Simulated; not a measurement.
# Mn3As: which magnetic order is lowest, part 2 of 2

Wanted: the moments of Mn3As and the energy of each order that was tried.

Plane-wave spin-polarised DFT; first run at PBEsol; each input names its own settings.

So far, largest site moment (μB): step 2 (order 1, typed as ferro ++++++) 3.36.

In doubt: couplings from runs with rigid moments are approximate, which bears on exchange couplings and what follows from them.

**3. Order 2, typed as antiferro ++−−+−**

Level of this step: PBEsol; plane-wave spin-polarised DFT, collinear, default PAW files, self-consistent single point.

Now an order with opposed moments, at the same cutoff and smearing.

Contents of input.yaml:

```yaml
crystal:
  lattice:
    - [1.8290649981, -8.5108900897, 0.0]
    - [1.8290649981, 8.5108900897, 0.0]
    - [0.0, 0.0, 3.87657417]
  atoms:
    - { symbol: Mn, position: [0.55982304, 0.44017696, 0.75], spin: 3.5 }
    - { symbol: Mn, position: [0.44017696, 0.55982304, 0.25], spin: 3.5 }
    - { symbol: Mn, position: [0.94538158, 0.05461843, 0.75], spin: -3.5 }
    - { symbol: Mn, position: [0.05461843, 0.94538157, 0.25], spin: -3.5 }
    - { symbol: Mn, position: [0.18935545, 0.81064454, 0.75], spin: 3.5 }
    - { symbol: Mn, position: [0.81064454, 0.18935545, 0.25], spin: -3.5 }
    - { symbol: As, position: [0.33841386, 0.66158614, 0.75] }
    - { symbol: As, position: [0.66158614, 0.33841386, 0.25] }
magnetization:
  spin_polarized: true
kpoints:
  mp_grid: { grid: [10, 10, 10] }
hamiltonian:
  xc: pbesol
scf:
  occupations: { method: fermi_dirac, width: 0.15 }
  lower_state_search: "off"
checkpoint:
  write: ground.run
  compress: false
  write_wavefunctions: false
  write_every: 100000
```

Started as:

```bash
$ dft run input.yaml --threads 4 --pin off --max-ram 8192MiB --backend cpu --events-out ev --progress --plain --runs-dir out
```

Numbers of over 12 decimals in the logs are rounded to 6 here.

Log:

```text
basis.fft_grid_basis auto: the FFT boxes are laid along the combinations [[1, 1, 0], [0, 1, 0], [0, 0, 1]] of the cell's own vectors, 3.658, 8.705 and 3.877 Å long. The dense box has 25×60×27 points. Along the cell's own vectors, as sized, it would have 60×60×27, 2.40 times as many. Of the 4 symmetry operations that the crystal satisfies within crystal.symmetry.tolerance (time reversal apart; of a slab, those that ke [...]
band count auto-derived: 86 (N_el = 120.0; filled up to band 60; 85 by the electrons, moments and atoms)
Engine: dft, aarch64-unknown-linux-gnu
Pseudopotentials: kind: paw
Pseudopotential: Mn, paw, valence charge 15, recommended cutoff 420 eV (normal), Mn.paw
Pseudopotential: As, paw, valence charge 15, recommended cutoff 420 eV (normal), As.paw
Functional definition: PBEsol
  exchange = pbesol_x
  correlation = pbesol_c
Crystal: 8 atoms, lattice volume = 120.693 Å³
Basis set: ecut = 420 eV, 2359 PW (Γ), FFT grids on a1+a2, a2, a3
Bands: 86, of which v1, the nominal top of the filled ones, is band 60 counted from 1 (59 counted from 0)
Symmetry: 4 space group operations
Space group: Amm2 (ITA 38), of the structure as read, at distance tolerance 4.9e-5 Å
Magnetic group: BNS 38.187 (UNI 285), of the structure as read, at distance tolerance 4.9e-5 Å
k-points: 186 of 1000 (time reversal used)
Non-local potential: Mn, projectors of the file, l = 0: 3, l = 1: 2, l = 2: 3, l = 3: 1
Non-local potential: As, projectors of the file, l = 0: 2, l = 1: 2, l = 2: 3, l = 3: 1
PAW form: soft (Blöchl's): semilocal exchange-correlation on the pseudo side does not see the compensation charge
PAW frozen core: Mn, regenerated for the run's functional, and the local potential with it (the file was generated under x = pbe(κ = 0.804, μ = 0.219515), c = pbe(β = 0.066725))
PAW frozen core: As, regenerated for the run's functional, and the local potential with it (the file was generated under x = pbe(κ = 0.804, μ = 0.219515), c = pbe(β = 0.066725))
PAW one-centre angular grid: Mn, 590 points (default); XC on 64 Gauss nodes
PAW one-centre angular grid: As, 590 points (default); XC on 64 Gauss nodes
Initial density: superposition of atomic densities (chi_scale 0.1, normalization cell, long waves kept (reshape's long-wave potential 0.56 eV rms))
Starting moments: Σ|m| = 21 μB on 6 of 8 sites
Starting magnetic order: compensated ferrimagnet; no operation exchanges its spin sublattices
Initial wavefunctions: pseudopotential atomic-orbital guess
Functional: x = pbesol(κ = 0.804, μ = 0.123457), c = pbesol(β = 0.046)
SCF iter   1: F=—  HF=-32852.335039 eV  |F-HF|=—  |Δ(HF+E_count)|=         —  Δρ=1.57e-1 (↑1.57e-1 ↓1.49e-1)  dr2=3.58e2  dr2_m=5.36e0  M=0.339 μB ∫|m|=15.387 μB  β_m=0.30  ethr=3.10e-3  ⟨swp⟩=4.4  Hψ=99536  notcnv=0  defer=1090
[...]
SCF iter   5: F=—  HF=-32840.264765 eV  |F-HF|=—  |Δ(HF+E_count)|=    1.47e0  Δρ=4.03e-2 (↑3.17e-2 ↓4.03e-2)  dr2=1.90e1  dr2_m=9.89e-1  M=0.393 μB ∫|m|=17.803 μB  β_m=0.39  ethr=3.10e-3  ⟨swp⟩=2.7  Hψ=46300  notcnv=0  defer=2013
SCF iter   6: F=—  HF=-32841.235518 eV  |F-HF|=—  |Δ(HF+E_count)|=   9.71e-1  Δρ=9.31e-2 (↑8.68e-2 ↓9.31e-2)  dr2=5.86e1  dr2_m=1.06e0  M=1.263 μB ∫|m|=16.578 μB  β_m=0.18  ethr=3.10e-3  ⟨swp⟩=3.4  Hψ=58810  notcnv=0  defer=2013  recentre
SCF iter   7: F=—  HF=-32839.007830 eV  |F-HF|=—  |Δ(HF+E_count)|=    2.23e0  Δρ=2.45e-2 (↑2.07e-2 ↓2.45e-2)  dr2=1.15e1  dr2_m=2.26e-1  M=0.517 μB ∫|m|=18.040 μB  β_m=0.20  ethr=3.10e-3  ⟨swp⟩=3.0  Hψ=64779  notcnv=0  defer=1919
SCF iter   8: F=—  HF=-32838.330735 eV  |F-HF|=—  |Δ(HF+E_count)|=   6.77e-1  Δρ=1.86e-2 (↑1.86e-2 ↓1.24e-2)  dr2=4.07e0  dr2_m=3.30e-2  M=0.748 μB ∫|m|=18.324 μB  β_m=0.18  ethr=3.10e-3  ⟨swp⟩=2.7  Hψ=42717  notcnv=0  defer=1963
SCF iter   9: F=—  HF=-32838.184481 eV  |F-HF|=—  |Δ(HF+E_count)|=   1.46e-1  Δρ=1.22e-2 (↑1.22e-2 ↓9.71e-3)  dr2=1.18e0  dr2_m=6.71e-2  M=0.744 μB ∫|m|=18.375 μB  β_m=0.29  ethr=3.10e-3  ⟨swp⟩=2.3  Hψ=39287  notcnv=0  defer=1734
[...]
SCF iter  32: F=—  HF=-32838.148542 eV  |F-HF|=—  |Δ(HF+E_count)|=   8.01e-7  Δρ=6.03e-5 (↑6.03e-5 ↓3.91e-5)  dr2=1.31e-5  dr2_m=4.27e-7  M=0.910 μB ∫|m|=18.664 μB  β_m=0.50  ethr=1.43e-9  ⟨swp⟩=2.1  Hψ=48092  notcnv=0  defer=1644  recentre
SCF iter  33: F=—  HF=-32838.148542 eV  |F-HF|=—  |Δ(HF+E_count)|=   4.99e-7  Δρ=1.83e-5 (↑1.68e-5 ↓1.83e-5)  dr2=1.46e-6  dr2_m=1.36e-7  M=0.910 μB ∫|m|=18.663 μB  β_m=0.63  ethr=1.43e-9  ⟨swp⟩=2.0  Hψ=48545  notcnv=0  defer=1644
SCF iter  34: F=—  HF=-32838.148542 eV  |F-HF|=—  |Δ(HF+E_count)|=   2.58e-8  Δρ=1.49e-5 (↑1.49e-5 ↓1.22e-5)  dr2=6.35e-7  dr2_m=8.43e-8  M=0.910 μB ∫|m|=18.662 μB  β_m=0.67  ethr=1.22e-9  ⟨swp⟩=1.0  Hψ=30347  notcnv=0  defer=1644
SCF iter  35: F=—  HF=-32838.148542 eV  |F-HF|=—  |Δ(HF+E_count)|=   4.67e-8  Δρ=1.56e-5 (↑1.56e-5 ↓1.21e-5)  dr2=1.33e-6  dr2_m=3.13e-8  M=0.910 μB ∫|m|=18.663 μB  β_m=0.62  ethr=5.29e-10  ⟨swp⟩=2.0  Hψ=33962  notcnv=0  defer=1644
SCF iter  36: F=—  HF=-32838.148542 eV  |F-HF|=—  |Δ(HF+E_count)|=   1.19e-8  Δρ=1.13e-5 (↑1.13e-5 ↓8.09e-6)  dr2=5.59e-7  dr2_m=2.07e-8  M=0.910 μB ∫|m|=18.662 μB  β_m=0.52  ethr=5.29e-10  ⟨swp⟩=1.6  Hψ=31483  notcnv=0  defer=1644
SCF iter  37: F=—  HF=-32838.148542 eV  |F-HF|=—  |Δ(HF+E_count)|=   2.55e-8  Δρ=6.58e-6 (↑4.46e-6 ↓6.58e-6)  dr2=1.88e-7  dr2_m=9.00e-9  M=0.910 μB ∫|m|=18.662 μB  β_m=0.55  ethr=4.66e-10  ⟨swp⟩=1.0  Hψ=30346  notcnv=0  defer=1644
SCF iter  38: F=—  HF=-32838.148542 eV  |F-HF|=—  |Δ(HF+E_count)|=   9.52e-9  Δρ=7.77e-6 (↑7.77e-6 ↓3.24e-6)  dr2=2.18e-7  dr2_m=8.74e-9  M=0.910 μB ∫|m|=18.662 μB  β_m=0.48  ethr=1.57e-10  ⟨swp⟩=1.3  Hψ=30534  notcnv=0  defer=1644
SCF iter  39: F=—  HF=-32838.148542 eV  |F-HF|=—  |Δ(HF+E_count)|=   2.86e-9  Δρ=7.54e-6 (↑4.92e-6 ↓7.54e-6)  dr2=2.05e-7  dr2_m=4.53e-9  M=0.910 μB ∫|m|=18.662 μB  β_m=0.36  ethr=1.57e-10  ⟨swp⟩=1.5  Hψ=30887  notcnv=0  defer=1644
iter 40 met the thresholds in force, and the SCF goes on: an eigenvalue changes by 1.14 meV, over its tolerance of 0.50 meV (output.eigenvalues, Limitations)
SCF iter  40: F=-32838.148542 eV  HF=-32838.148542 eV  |F-HF|=5.02e-8  |Δ(HF+E_count)|=   7.87e-9  Δρ=3.48e-6 (↑2.08e-6 ↓3.48e-6)  dr2=5.36e-8  dr2_m=2.85e-9  M=0.910 μB ∫|m|=18.662 μB  β_m=0.37  ethr=8.33e-11  ⟨swp⟩=1.1  Hψ=64020  notcnv=0
```

The job ended after 6.5 min (4 threads of Arm Neoverse V1, shared host; peak memory 2.5 GiB).

Residual by cycle:

cycle, log10 residual and a bar from the least value:
```
        1        2.6 ##############################
        5        1.3 ##########################
        8        0.6 ########################
       12       -0.8 ####################
       15       -1.5 ##################
       19       -2.3 ###############
       22       -3.3 ############
       26       -4.3 #########
       29       -4.2 #########
       33       -5.8 ####
       36       -6.3 ###
       40       -7.3
```

The run was cut off at its time limit.

After 40 cycles the residual stands at 5.4e-8.

**4. Order 3, typed as antiferro +−+−−+**

A self-consistent run from these starting moments shows which magnetic state they lead to.

input.yaml, the sections that differ from step 3:

```yaml
crystal:
  lattice:
    - [1.8290649981, -8.5108900897, 0.0]
    - [1.8290649981, 8.5108900897, 0.0]
    - [0.0, 0.0, 3.87657417]
  atoms:
    - { symbol: Mn, position: [0.55982304, 0.44017696, 0.75], spin: 3.5 }
    - { symbol: Mn, position: [0.44017696, 0.55982304, 0.25], spin: -3.5 }
    - { symbol: Mn, position: [0.94538158, 0.05461843, 0.75], spin: 3.5 }
    - { symbol: Mn, position: [0.05461843, 0.94538157, 0.25], spin: -3.5 }
    - { symbol: Mn, position: [0.18935545, 0.81064454, 0.75], spin: -3.5 }
    - { symbol: Mn, position: [0.81064454, 0.18935545, 0.25], spin: 3.5 }
    - { symbol: As, position: [0.33841386, 0.66158614, 0.75] }
    - { symbol: As, position: [0.66158614, 0.33841386, 0.25] }
# magnetization, kpoints, hamiltonian, scf, checkpoint: as in step 3
```

Log:

```text
[...]
Crystal: 8 atoms, lattice volume = 120.693 Å³
Basis set: ecut = 420 eV, 2359 PW (Γ), FFT grids on a1+a2, a2, a3
Bands: 86, of which v1, the nominal top of the filled ones, is band 60 counted from 1 (59 counted from 0)
Symmetry: 4 space group operations
[...]
k-points: 186 of 1000 (time reversal used)
[...]
Per-site moments (μB) at R_I (Å): [(2.697655, 1.072297), (-2.697658, 1.072297), (2.469153, 1.064595), (-2.469137, 1.064595), (-3.408017, 1.046611), (3.408019, 1.046611), (0.000483554, 1.046611), (-0.000483775, 1.046611)]
Free energy (F): -32838.112923 eV
[...]
Internal energy: -32837.429787 eV  (E = F + TS)
E sigma→0 (E₀):  -32837.771355 eV
Entropy (-TS):   -0.683136 eV (-85.392 meV/atom)
Fermi energy:    14.692997 eV
[...]
[key lines of the parts left out:]
SCF converged after 35 iterations
Magnetization: 0.0000 μB (60.0000 up, 60.0000 down)
```

It took 5.1 min on 4 threads; peak memory 2.5 GiB.

Site moment by atom:

| atom | site moment (μB) |
| --- | --- |
| Mn1 | 2.70 |
| Mn2 | -2.70 |
| Mn3 | 2.47 |
| Mn4 | -2.47 |
| Mn5 | -3.41 |
| Mn6 | 3.41 |
| As7 | 0.00 |
| As8 | 0.00 |

The run ends antiferromagnetic, with moments up to 3.41 μB, 81.0 meV an atom below the first run in free energy.

**5. Order 4, typed as antiferro +−+−+−**

Edit input.yaml of step 4 so:

```diff
@@ -10,4 +10,4 @@
     - { symbol: Mn, position: [0.05461843, 0.94538157, 0.25], spin: -3.5 }
-    - { symbol: Mn, position: [0.18935545, 0.81064454, 0.75], spin: -3.5 }
-    - { symbol: Mn, position: [0.81064454, 0.18935545, 0.25], spin: 3.5 }
+    - { symbol: Mn, position: [0.18935545, 0.81064454, 0.75], spin: 3.5 }
+    - { symbol: Mn, position: [0.81064454, 0.18935545, 0.25], spin: -3.5 }
     - { symbol: As, position: [0.33841386, 0.66158614, 0.75] }
```

Log:

```text
[...]
Crystal: 8 atoms, lattice volume = 120.693 Å³
Basis set: ecut = 420 eV, 2359 PW (Γ), FFT grids on a1+a2, a2, a3
Bands: 86, of which v1, the nominal top of the filled ones, is band 60 counted from 1 (59 counted from 0)
Symmetry: 4 space group operations
[...]
k-points: 186 of 1000 (time reversal used)
[...]
Per-site moments (μB) at R_I (Å): [(2.448885, 1.072297), (-2.448856, 1.072297), (2.492319, 1.064595), (-2.492313, 1.064595), (3.362732, 1.046611), (-3.362730, 1.046611), (-0.00098484, 1.046611), (0.000984687, 1.046611)]
Free energy (F): -32838.215510 eV
[...]
Internal energy: -32837.593657 eV  (E = F + TS)
E sigma→0 (E₀):  -32837.904583 eV
Entropy (-TS):   -0.621853 eV (-77.732 meV/atom)
Fermi energy:    14.646039 eV
[...]
[key lines of the parts left out:]
SCF converged after 34 iterations
Magnetization: 0.0000 μB (60.0000 up, 60.0000 down)
```

Wall time 5.3 min (4 threads); peak memory 2.5 GiB; 21 min of CPU time.

The run ends antiferromagnetic, with moments up to 3.36 μB, 93.8 meV an atom below the first run in free energy.

**6. The states side by side**

Lowest of the starts tried; no proof of the ground state. Ranking, by row:

```
     typed order        final state  order kept  energy over the lowest (meV an atom)  energy (meV a magnetic atom)  largest moment (μB)  net moment (μB a cell)  atoms
antiferro +-+-+-  antiferromagnetic         yes                                     0                             0                3.363                       0      8
antiferro +-+--+  antiferromagnetic         yes                                 12.82                          17.1                3.408                       0      8
    ferro ++++++      ferromagnetic         yes                                  93.8                         125.1                3.362                   15.93      8
```

**7. Do the couplings give these energies?**

Couplings from a run on the lowest state (rigid moments), the nearest shells, then any above a tenth of the largest J:

```csv
pair,distance (Å),mean J (meV),range within the shell (meV)
Mn–Mn,2.67,-12.5,29
Mn–Mn,2.69,-22.0,0
Mn–Mn,2.81,-23.4,0
Mn–Mn,2.86,-11.1,0
Mn–Mn,3.00,-7.00,0
Mn–Mn,3.37,-11.4,0
Mn–Mn,3.66,4.81,2.9
Mn–Mn,3.88,3.89,1.4
Mn–Mn,4.54,-3.65,0
```

With E = −Σ J e·e over ordered pairs, summed pair by pair out to 6.76 Å, the orders cost (meV a magnetic atom):

```
     typed order  self-consistent  from the couplings
antiferro +-+-+-              0.0                 0.0
antiferro +-+--+             17.1                -4.2
    ferro ++++++            125.1               146.2
```

**8. Summary of results**

| Item | Value |
| --- | --- |
| lowest state found | antiferromagnetic (typed antiferro +−+−+−) |
| largest site moment in that state | 3.36 μB |
| net moment a cell in that state | 0 μB |
| next state | antiferromagnetic, 17.1 meV a magnetic atom higher |

What this shows: Of the runs that finished, the antiferromagnetic state from the start «antiferro +−+−+−» lies lowest, with moments up to 3.36 μB, 17 meV a magnetic atom below the next, another antiferromagnetic state. A coupling run on the lowest state with moments reads a negative rotation (-810 meV a cell at q = (-0.50, -0.50, 0.00) of its cell, a point of a coarse mesh), so another order, collinear or not, may lie lower; for orders in the ranking the self-consistent energies outweigh this reading. The couplings rank the orders otherwise than the self-consistent runs; why was not tested. Not in the ranking, since the run did not finish: «antiferro ++−−+−». These are free energies at a smearing of 0.15 eV; extrapolated to zero width the step to the next state is 22.2 meV a magnetic atom.

To bear in mind: Only free energies at a smearing of 0.15 eV are compared; with states at the Fermi level the differences shift at zero width. Only 3 distinct end states were reached, which is no proof of the ground state: further patterns and wavevectors are not in the ranking. The cell is a computed entry of a database, at its computed volume; whether it is the phase that this substance takes at low temperature was not checked, so the results belong to this structure alone. The program's own search for lower states was off in the run that this rests on.

[Logs and program files are shortened in this print: banners, set-up blocks, solver, clock and traceback lines can be left out without a mark of their own.]

[Logs are printed without paths, hosts, clocks, repeated set-up lines and the standing remarks that a program may print on its own settings, such as how far it seeks lower states.]

[Hosts, paths, dates, database ids (printed as entryN), source tags and the programs' standing remarks are cut or masked in the printed files.]

[Where a cell is said to come from a database of computed structures, the database is the Materials Project.]
